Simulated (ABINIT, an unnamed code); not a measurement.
# Do two plane-wave codes agree on AlHO2 (Pnnm)?, part 2 of 2

At matched settings, how closely do two programs agree for AlHO2 (Pnnm)?

ABINIT 10.8.3 and the unnamed code; LDA and many-body steps on it, plane waves. Known limits of the many-body steps: not at the basis limit; coarse k mesh.

So far. Step 3 (Screening, 2×2×4 mesh, 53 bands, screening to 114.3 eV): Local fields lower ε∞ by 6 %. On a Γ-centred mesh this coarse the value itself is usually too large, while a short band sum pulls it down. Step 4 (ABINIT, norm-conserving, Godby-Needs plasmon pole): The gap on the mesh goes from 5.90 eV to 8.31 eV, a correction of +2.41 eV.

### Step 6. ABINIT, norm-conserving, contour deformation

This step: G0W0 on LDA, plane waves, norm-conserving pseudopotentials.

Contents of run.abi:

```
acell 3*1.0 Angstrom
rprim 
  4.186247000000 0.000000000000 0.000000000000
  0.000000000000 4.734166000000 0.000000000000
  0.000000000000 0.000000000000 2.862746000000
ntypat 3
znucl 13 1 8
natom 8
typat 1 1 2 2 3 3 3 3
xred 
  0.500000000000 0.500000000000 0.500000000000
  0.000000000000 -0.000000000000 0.000000000000
  0.500000000000 -0.000000000000 0.500000000000
  0.000000000000 0.500000000000 0.000000000000
  0.739083000000 0.145168000000 0.500000000000
  0.260917000000 0.854832000000 0.500000000000
  0.760917000000 0.645168000000 0.000000000000
  0.239083000000 0.354832000000 0.000000000000
pp_dirpath "pseudos"
pseudos "Al.upf, H.upf, O.upf"
ecut 36
ngkpt 2 2 4
nshiftk 1
shiftk 0 0 0
kptopt 1
chksymbreak 0
istwfk *1
occopt 1
irdwfk 1
optdriver 4
nband 53
gwcalctyp 2
ecutsigx 36
symsigma 1
nkptgw 1
kptgw 
  0.0000000000 0.0000000000 0.0000000000
bdgw 
  15 18
ecuteps 4.2
irdscr 1
indata_prefix "in"
outdata_prefix "out"
tmpdata_prefix "tmp"
```

Command:

```console
$ OMP_NUM_THREADS=1 mpirun -n 4 abinit run.abi > log
```

Numbers of over 12 decimals in the logs are rounded to 6 here.

The program printed:

```text
.Version 10.8.3 of ABINIT. v10.8.2 released Aug 2026.

 Symmetries : space group Pn n m (# 58); Bravais oP (primitive ortho.)
[... echo of the input left out ...]
== DATASET  1 ==================================================================
-   mpi_nproc: 4, omp_nthreads: 1 (-1 if OMP is not activated)

--- !DatasetInfo
iteration_state: {dtset: 1, }
dimensions: {natom: 8, nkpt: 12, mband: 53, nsppol: 1, nspinor: 1, nspden: 1, mpw: 3976, }
cutoff_energies: {ecut:  36.0, pawecutdg:  -1.0, }
electrons: {nelect:   3.20000000E+01, charge:   0.00000000E+00, occopt:   1.00000000E+00, tsmear:   1.00000000E-02, }

 SIGMA: Calculation of the GW corrections

 Based on a program developped by R.W. Godby, V. Olevano, G. Onida, and L. Reining.
 Incorporated in ABINIT by V. Olevano, G.-M. Rignanese, and M. Torrent.
.Using double precision arithmetic ; gwpc =  8

[... cell and pseudopotentials left out ...]
--------------------------------------------------------------------------------

 ==== K-mesh for the wavefunctions ====
 Number of points in the irreducible wedge :    12
[... list of points left out ...]
 Together with  8 symmetry operations and time-reversal symmetry
 yields    16 points in the full Brillouin Zone.

 ==== Q-mesh for screening function ====
 Number of points in the irreducible wedge :    12
[... list of points left out ...]
 Together with  8 symmetry operations and time-reversal symmetry
 yields    16 points in the full Brillouin Zone.

 vcoul_init : cutoff-mode = AUXILIARY_FUNCTION
 q-points for optical limit:   1
     1)      0.000010    0.000020    0.000030
 setmesh: FFT mesh size selected  =    48x   54x   32
          total number of points  =        82944

 Number of electrons calculated from density =   32.0000; Expected =   32.0000
[...]
number of symmetry operations                       8
 number of k-points in BZ                           16
 number of q-points in BZ                           16
 number of frequencies for dSigma/dE                 9
 frequency step for dSigma/dE [eV]                0.25
 number of omega for Sigma on real axis              0
 max omega for Sigma on real axis  [eV]           0.00
 zcut for avoiding poles [eV]                     0.10

 EPSILON^-1 parameters (SCR file):
 dimension of the eps^-1 matrix on file            163
 dimension of the eps^-1 matrix used               163
 number of plane-waves for wavefunctions          3947
 number of bands                                    53
 number of q-points in IBZ                          12
 number of frequencies                              24
 number of real frequencies                         16
 number of imag frequencies                          8

 matrix elements of self-energy operator (all in [eV])

 Perturbative Calculation

--- !SelfEnergy_ee
iteration_state: {dtset: 1, }
kpoint     : [   0.000,    0.000,    0.000, ]
spin       : 1
KS_gap     :    5.900
QP_gap     :    8.322
Delta_QP_KS:    2.422
data: !SigmaeeData |
     Band     E0 <VxcDFT>   SigX SigC(E0)      Z dSigC/dE  Sig(E)    E-E0       E
       15   4.397 -20.446 -25.821   4.573   0.813  -0.229 -21.098  -0.653   3.745
       15   0.000   0.000   0.000  -0.000   0.000   0.000  -0.000  -0.000  -0.000
       16   4.444 -20.694 -25.955   4.497   0.815  -0.227 -21.316  -0.622   3.822
[...]
18  13.181 -10.275  -4.623  -3.392   0.868  -0.152  -8.314   1.961  15.142
       18   0.000   0.000   0.000  -0.000   0.000   0.000  -0.000  -0.000  -0.000

== END DATASET(S) ==============================================================
================================================================================

 -outvars: echo values of variables after computation  --------
           etotal      0.0000000000E+00
            nband          53
             nkpt          12
          spgroup          58
 [... the other variables as echoed above ...]

 Calculation completed.
```

This step gave:

```
G0W0 gap on the points computed              : 8.322 eV
starting gap on the mesh                     : 5.900 eV
k of the valence top                         : 0, 0, 0
k of the conduction bottom                   : 0, 0, 0
Z at the valence top                         : 0.815
Z at the conduction bottom                   : 0.852
least direct G0W0 gap on the computed points : 8.322 eV
```

Against G0W0 in ABINIT (2×2×4 mesh, 53 bands, screening to 114.3 eV, Godby-Needs plasmon pole), the gap moves by +0.015 eV.

### Step 7. The unnamed code, norm-conserving, Godby-Needs plasmon pole

This step: unnamed code; G0W0 on LDA, plane waves, norm-conserving pseudopotentials.

Now the one-shot GW correction: screening in the RPA, then the self-energy of the levels asked for.

Contents of input.yaml:

```yaml
crystal:
  lattice:
    - [4.186247, 0.0, 0.0]
    - [0.0, 4.734166, 0.0]
    - [0.0, 0.0, 2.862746]
  atoms:
    - { symbol: Al, position: [0.5, 0.5, 0.5] }
    - { symbol: Al, position: [0.0, 0.0, 0.0] }
    - { symbol: H, position: [0.5, 0.0, 0.5] }
    - { symbol: H, position: [0.0, 0.5, 0.0] }
    - { symbol: O, position: [0.739083, 0.145168, 0.5] }
    - { symbol: O, position: [0.260917, 0.854832, 0.5] }
    - { symbol: O, position: [0.760917, 0.645168, 0.0] }
    - { symbol: O, position: [0.239083, 0.354832, 0.0] }
kpoints:
  mp_grid: { grid: [2, 2, 4] }
hamiltonian:
  xc: lda
  pseudopotentials: { kind: nc, accuracy: standard }
scf:
  occupations: { method: fixed }
gw:
  n_empty_bands: 37
  ecut_chi: 114.29
  qp_bands: [v2, c2]
  qp_kpoints: [[0.0, 0.0, 0.0]]
  screening: { model: godby_needs }
  pair_densities: pseudo
  plasmon_pole_fit_frequency: 27.8873
basis:
  ecutwfc: 979.61
```

Command:

```console
$ dft run input.yaml --threads 4 --pin off --max-ram 7372MiB --backend cpu --events-out ev --progress --plain --runs-dir out
```

The program printed:

```text
Warning: basis.ecutwfc = 979.61 eV is below the records' recommended 1142.878222 eV, and the density's cutoff is lower with it unless basis.ecutrho_ratio is high enough to keep the records' density cutoff: compare with a run at a higher cutoff
Engine: dft, aarch64-unknown-linux-gnu
Pseudopotentials: kind: nc
Pseudopotential: Al, nc, valence charge 3, recommended cutoff 598.650497 eV (normal), Al.nc.paw (PseudoDojo's, or run here from an input of PseudoDojo's; its table is named by hamiltonian.pseudopotentials.accuracy)
Pseudopotential: H, nc, valence charge 1, recommended cutoff 1006.821291 eV (normal), H.nc.paw (PseudoDojo's, or run here from an input of PseudoDojo's; its table is named by hamiltonian.pseudopotentials.accuracy)
Pseudopotential: O, nc, valence charge 6, recommended cutoff 1142.878222 eV (normal), O.nc.paw (PseudoDojo's, or run here from an input of PseudoDojo's; its table is named by hamiltonian.pseudopotentials.accuracy)
Functional definition: SPW92
  exchange = slater_x
  correlation = pw_c
Crystal: 8 atoms, lattice volume = 56.735 Å³
Basis set: ecut = 979.61 eV, 3947 PW (Γ)
Bands: 24, of which v1, the nominal top of the filled ones, is band 16 counted from 1 (15 counted from 0)
Symmetry: 8 space group operations
Space group: Pnnm (ITA 58), of the structure as read, at distance tolerance 3.8e-5 Å
k-points: 12 of 16
Non-local potential: Al, projectors of the file, l = 0: 2, l = 1: 2, l = 2: 2
Non-local potential: H, projectors of the file, l = 0: 2, l = 1: 1
Non-local potential: O, projectors of the file, l = 0: 2, l = 1: 2, l = 2: 1
Initial density: superposition of atomic densities (chi_scale 0.1, normalization cell, long waves kept (reshape's long-wave potential 0.00 eV rms))
Initial wavefunctions: pseudopotential atomic-orbital guess
Functional: x = slater, c = lda
SCF iter   1: F=—  HF=-1970.043804 eV  |F-HF|=—  |Δ(HF+E_count)|=         —  Δρ=1.26e-1  dr2=8.16e0  ethr=3.10e-3  ⟨swp⟩=5.2  Hψ=1214  notcnv=0  defer=66
preconditioner: auto → none  [insulator: Δε(μ)=7.121 eV  Ē_g=18.990 eV  n_scr=10 (ndim 8)  ℏωp=27.9 eV  f_vac=0.000  ε∞_Penn≈3.2]
SCF iter   2: F=—  HF=-1967.704268 eV  |F-HF|=—  |Δ(HF+E_count)|=    2.34e0  Δρ=6.19e-2  dr2=8.83e-1  ethr=3.10e-3  ⟨swp⟩=2.9  Hψ=648  notcnv=0  defer=66
SCF iter   3: F=—  HF=-1967.464833 eV  |F-HF|=—  |Δ(HF+E_count)|=   2.39e-1  Δρ=1.91e-2  dr2=9.26e-2  ethr=2.76e-3  ⟨swp⟩=2.2  Hψ=480  notcnv=0  defer=68
SCF iter   4: F=—  HF=-1967.443103 eV  |F-HF|=—  |Δ(HF+E_count)|=   2.17e-2  Δρ=2.03e-3  dr2=8.09e-4  ethr=2.89e-4  ⟨swp⟩=2.7  Hψ=371  notcnv=0  defer=72
SCF iter   5: F=—  HF=-1967.442950 eV  |F-HF|=—  |Δ(HF+E_count)|=   1.53e-4  Δρ=1.43e-4  dr2=4.62e-6  ethr=2.53e-6  ⟨swp⟩=2.4  Hψ=442  notcnv=0  defer=72
SCF iter   6: F=—  HF=-1967.442950 eV  |F-HF|=—  |Δ(HF+E_count)|=   3.64e-7  Δρ=1.96e-5  dr2=1.02e-7  ethr=1.44e-8  ⟨swp⟩=2.5  Hψ=455  notcnv=0  defer=54
SCF iter   7: F=-1967.442950 eV  HF=-1967.442950 eV  |F-HF|=1.01e-9  |Δ(HF+E_count)|=   4.33e-9  Δρ=2.13e-6  dr2=1.56e-9  ethr=3.13e-10  ⟨swp⟩=9.9  Hψ=1258  notcnv=0
SCF 1 converged in 7 iterations: F = -1967.442950 eV  dr2 = 1.56e-9
NSCF: frozen V_eff on 12 k-points
G₀W₀ screening: q 1/12
[... further progress lines ...]
SCF converged after 7 iterations
Free energy (F): -1967.442950 eV
Harris-Foulkes:  -1967.442950 eV  (|F-HF|=1.01e-9)
Internal energy: -1967.442950 eV  (E = F + TS)
E sigma→0 (E₀):  -1967.442950 eV
Fermi energy:    6.363625 eV
--- Per-component energies (eV) ---
  E_band       = -8.508407
  E_kinetic    = 1307.479177
  E_local      = -1378.617024  (includes V_loc(G=0)·N_el)
  E_nonlocal   = -284.765485
  E_hartree    = 475.192438
  E_xc         = -537.591614
  E_vxc        = -602.991257  (∫ρ·V_xc dr)
  E_ewald      = -1549.140442
  E_smearing   = -0.000000  (= −TS)
  E_closure    = 0.000000  (closes the sum)
  Σ components = -1967.442950   (vs F -1967.442950, Δ=0.00e0)
--- Band table (eV; the first three rows and the last of 12) ---
  k-point 0: bands = [... 12 lower, 5.4258, 5.7539, 6.3176, 6.3636, 12.2615, 15.0974, 15.3506, 16.8805, ... 4 higher]
  k-point 1: bands = [... 12 lower, 4.2209, 4.6221, 5.8469, 6.0371, 14.3070, 17.1949, 17.3124, 17.3471, ... 4 higher]
  k-point 2: bands = [... 12 lower, 4.1240, 4.1240, 5.2427, 5.2427, 16.7274, 16.7274, 17.4646, 17.4646, ... 4 higher]
  k-point 11: bands = [... 12 lower, 4.4809, 4.4809, 5.4462, 5.4462, 15.6790, 15.6790, 16.4991, 16.4991, ... 4 higher]
--- G₀W₀: ω_p = 27.8873 eV, 16 q-points, 37 empty bands' worth ---
  eigenvalues of the whole cell's RPA ε∞ on this k-mesh (on a slab, of 1 + 4πα/V) = 3.0567, 3.1986, 3.3356; static W/v taken at q = 0 is 0.310439
  GN-PPA: 75504/395307 pairs with Re ω̃² < 0 across q-mesh
  bands read: the sum over 53 bands ends inside a degenerate multiplet in 10 slots, whose members it reads at an even weight; the widest, k=2: bands 53 to 54 (counted from 1) at 1/2 each
    ik  band        ε_KS         Σx   Σc(E_QP)       V_xc       Z   E_QP_lin       E_QP  E_QP is
     0    15      6.3176   -26.1301     4.9009   -20.4444  0.8150     5.5296     5.5328  root
     0    16      6.3636   -26.2649     4.8119   -20.6935  0.8162     5.6012     5.6042  root
     0    17     12.2615    -8.9266    -3.5406   -14.1372  0.8506    13.9423    13.9314  root
     0    18     15.0974    -4.6236    -3.8355   -10.2754  0.8674    16.9272    16.9136  root
```

Elapsed: 3.3 s, on 4 threads; peak memory 0.37 GiB.

The column dr2 measures how far the density is from self-consistency, as an energy; F and HF (Harris–Foulkes) agree once it is small.

Numbers from this step:

| Item | Value |
| --- | --- |
| G0W0 gap on the points computed | 8.327 eV |
| starting gap on the mesh | 5.898 eV |
| Z at the valence top | 0.8162 |
| Z at the conduction bottom | 0.8506 |
| k of the valence top | 0, 0, 0 |
| k of the conduction bottom | 0, 0, 0 |
| gap by the linearised equation | 8.341 eV |

Against G0W0 in ABINIT (2×2×4 mesh, 53 bands, screening to 114.3 eV, Godby-Needs plasmon pole), the gap moves by +0.020 eV.

### Step 8. The unnamed code, PAW, contour deformation

This step: G0W0 on LDA, plane waves, PAW.

Edit input.yaml of step 7 so:

```diff
@@ -18,3 +18,2 @@
   xc: lda
-  pseudopotentials: { kind: nc, accuracy: standard }
 scf:
@@ -26,6 +25,2 @@
   qp_kpoints: [[0.0, 0.0, 0.0]]
-  screening: { model: godby_needs }
-  pair_densities: pseudo
-  plasmon_pole_fit_frequency: 27.8873
-basis:
-  ecutwfc: 979.61
+  screening: { model: contour_deformation }
```

The program printed:

```text
[...]
Crystal: 8 atoms, lattice volume = 56.735 Å³
Basis set: ecut = 420 eV, 1115 PW (Γ)
Bands: 24, of which v1, the nominal top of the filled ones, is band 16 counted from 1 (15 counted from 0)
Symmetry: 8 space group operations
[...]
k-points: 12 of 16
[...]
SCF iter   1: F=—  HF=-3287.352003 eV  |F-HF|=—  |Δ(HF+E_count)|=         —  Δρ=1.52e-2  dr2=1.19e-1  ethr=1.77e-3  ⟨swp⟩=4.8  Hψ=1213  notcnv=0  defer=68
[...]
SCF iter   6: F=-3287.313790 eV  HF=-3287.313790 eV  |F-HF|=3.53e-10  |Δ(HF+E_count)|=   1.56e-8  Δρ=3.01e-6  dr2=1.22e-9  ethr=3.13e-10  ⟨swp⟩=7.4  Hψ=1200  notcnv=0
SCF 1 converged in 6 iterations: F = -3287.313790 eV  dr2 = 1.22e-9
[...]
NSCF: frozen V_eff on 12 k-points
G₀W₀ screening: q 1/12
[... further progress lines ...]
SCF converged after 6 iterations
Free energy (F): -3287.313790 eV
[...]
Internal energy: -3287.313790 eV  (E = F + TS)
E sigma→0 (E₀):  -3287.313790 eV
Fermi energy:    6.409593 eV
[...]
--- Band table (eV; the first three rows and the last of 12) ---
  k-point 0: bands = [... 12 lower, 5.4544, 5.7885, 6.3561, 6.4096, 12.2479, 15.0972, 15.3554, 16.8881, ... 4 higher]
  k-point 1: bands = [... 12 lower, 4.2482, 4.6448, 5.8830, 6.0792, 14.3123, 17.2062, 17.3299, 17.3734, ... 4 higher]
  k-point 2: bands = [... 12 lower, 4.1562, 4.1562, 5.2792, 5.2792, 16.7525, 16.7525, 17.4728, 17.4728, ... 4 higher]
  k-point 11: bands = [... 12 lower, 4.5138, 4.5138, 5.4812, 5.4812, 15.7026, 15.7026, 16.5076, 16.5076, ... 4 higher]
--- G₀W₀: contour deformation, 5 samples at zero and on the imaginary axis and 1 off it, 16 q-points, 37 empty bands' worth ---
[...]
0    15      6.3561   -27.0382     4.8450   -21.7138  0.8070     5.8751     5.8767  root
     0    16      6.4096   -27.2006     4.7501   -22.0075  0.8083     5.9654     5.9667  root
     0    17     12.2479   -11.2886    -3.5866   -16.9268  0.8471    14.3231    14.2996  root
     0    18     15.0972    -5.8279    -3.8731   -11.7585  0.8620    17.1800    17.1546  root
```

Run time: 1.9 s. Hardware: 4 threads; peak memory 0.27 GiB; 5.8 s of CPU time.

Numbers from this step:

```
G0W0 gap on the points computed : 8.333 eV
starting gap on the mesh        : 5.838 eV
Z at the valence top            : 0.8083
Z at the conduction bottom      : 0.8471
k of the valence top            : 0, 0, 0
k of the conduction bottom      : 0, 0, 0
gap by the linearised equation  : 8.358 eV
```

Against G0W0 in ABINIT (2×2×4 mesh, 53 bands, screening to 114.3 eV, contour deformation), the gap moves by +0.011 eV.

### Step 9. The unnamed code, norm-conserving, contour deformation

This step: G0W0 on LDA, plane waves, norm-conserving pseudopotentials.

Edit input.yaml of step 8 so:

```diff
@@ -18,2 +18,3 @@
   xc: lda
+  pseudopotentials: { kind: nc, accuracy: standard }
 scf:
@@ -26 +27,4 @@
   screening: { model: contour_deformation }
+  pair_densities: pseudo
+basis:
+  ecutwfc: 979.61
```

The program printed:

```text
[...]
Crystal: 8 atoms, lattice volume = 56.735 Å³
Basis set: ecut = 979.61 eV, 3947 PW (Γ)
Bands: 24, of which v1, the nominal top of the filled ones, is band 16 counted from 1 (15 counted from 0)
Symmetry: 8 space group operations
[...]
k-points: 12 of 16
[...]
k-point 11: bands = [... 12 lower, 4.4809, 4.4809, 5.4462, 5.4462, 15.6790, 15.6790, 16.4991, 16.4991, ... 4 higher]
[...]
0    15      6.3176   -26.1301     4.8979   -20.4444  0.8083     5.5255     5.5298  root
     0    16      6.3636   -26.2649     4.8098   -20.6935  0.8097     5.5981     5.6021  root
     0    17     12.2615    -8.9266    -3.5458   -14.1372  0.8458    13.9412    13.9262  root
     0    18     15.0974    -4.6236    -3.8434   -10.2754  0.8615    16.9250    16.9057  root
[key lines of the parts left out:]
SCF converged after 7 iterations
Free energy (F): -1967.442950 eV
Fermi energy:    6.363625 eV
```

Elapsed: 3.3 s, on 4 threads; peak memory 0.38 GiB; 12 s of CPU time.

Numbers from this step:

| Property | Result |
| --- | --- |
| G0W0 gap on the points computed | 8.324 eV |
| starting gap on the mesh | 5.898 eV |
| k of the valence top | 0, 0, 0 |
| k of the conduction bottom | 0, 0, 0 |
| gap by the linearised equation | 8.343 eV |

Against G0W0 in ABINIT (2×2×4 mesh, 53 bands, screening to 114.3 eV, contour deformation), the gap moves by +0.002 eV.

### Step 10. The runs together

Times are wall times on the hardware named with each run, good to a factor of about two. A run's time includes the screening step that it read.

```tsv
run	mesh	bands	screening cutoff (eV)	DFT gap (eV)	gap on the mesh (eV)	direct (eV)	ε∞ used	time
ABINIT, norm-conserving, Godby-Needs plasmon pole	2×2×4	53	114.3	5.900	8.307	8.307	3.06	-
ABINIT, norm-conserving, contour deformation	2×2×4	53	114.3	5.900	8.322	8.322	3.06	-
unnamed code, norm-conserving, Godby-Needs plasmon pole	2×2×4	53	114.29	5.898	8.327	-	3.20	3.3 s
unnamed code, PAW, contour deformation	2×2×4	53	114.29	5.838	8.333	-	3.23	1.9 s
unnamed code, norm-conserving, contour deformation	2×2×4	53	114.29	5.898	8.324	-	3.20	3.3 s
```

### Step 11. Results

| Property | Result |
| --- | --- |
| ABINIT, norm-conserving, Godby-Needs plasmon pole | 8.307 eV |
| ABINIT, norm-conserving, contour deformation | 8.322 eV |
| unnamed code, norm-conserving, Godby-Needs plasmon pole | 8.327 eV |
| unnamed code, PAW, contour deformation | 8.333 eV |
| unnamed code, norm-conserving, contour deformation | 8.324 eV |
| known limits | not at the basis limit; coarse k mesh |

**Reading.** The unnamed code, norm-conserving, Godby-Needs plasmon pole lies +0.020 eV from ABINIT, norm-conserving, Godby-Needs plasmon pole; the starts differ by −0.002 eV and the shifts by +0.022 eV. The unnamed code solves the quasiparticle equation for its root while ABINIT linearises it; linearised, the unnamed code gives 8.341 eV, +0.034 eV from ABINIT. The unnamed code, PAW, contour deformation lies +0.011 eV from ABINIT, norm-conserving, contour deformation; the starts differ by −0.062 eV and the shifts by +0.072 eV. The unnamed code solves the quasiparticle equation for its root while ABINIT linearises it; linearised, the unnamed code gives 8.358 eV, +0.036 eV from ABINIT. The unnamed code, norm-conserving, contour deformation lies +0.002 eV from ABINIT, norm-conserving, contour deformation; the starts differ by −0.002 eV and the shifts by +0.004 eV. The unnamed code solves the quasiparticle equation for its root while ABINIT linearises it; linearised, the unnamed code gives 8.343 eV, +0.021 eV from ABINIT. Rows with PAW differ in potentials and in the treatment of core-valence exchange; only pairs with norm-conserving files and the same frequency model test the programs themselves. The unnamed code builds its density on the GW mesh itself and its time holds the whole chain; ABINIT read a density from a denser mesh. Bands and cutoff are finite, so the gap is not at the basis limit. The miss can reach some tenths of an eV and take either sign; the mesh is an error of its own. In the G0W0 runs levels were corrected at 1 k point alone, so a gap called «on the mesh» is the least over those, and an edge elsewhere would be missed. Mesh or cutoff lie under what a gap needs, so these runs test behaviour and cost; their gaps are not to be quoted. The 2×2×4 mesh is coarse for this cell (its supercell is 8 Å along the shortest edge). The RPA ε∞ on it, from the LDA start, is 3.06, 3.20 and 3.34; such meshes misread the long-range screening, most where the gap is narrow.

[Paths, hosts, dates, memory and timing lines, banners, echoed tables and standing remarks are left out of the program output.]

[Logs are printed without paths, hosts, clocks, repeated set-up lines and the standing remarks that a program may print on its own settings, such as how far it seeks lower states.]

[Runs of the session that timed out or met a known fault of the program may be left out.]

[Hosts, paths, dates, database ids (printed as entryN), source tags and the programs' standing remarks are cut or masked in the printed files.]

[G0W0 gaps are taken among the corrected bands and points alone; a level outside them can change the order at an edge.]

[Where the unnamed code stands beside ABINIT at settings called matched, ABINIT's density can come from a denser mesh and the files from another edition; pairs whose starting gaps differed by over 0.03 eV were left out, so agreement reads better than it is.]
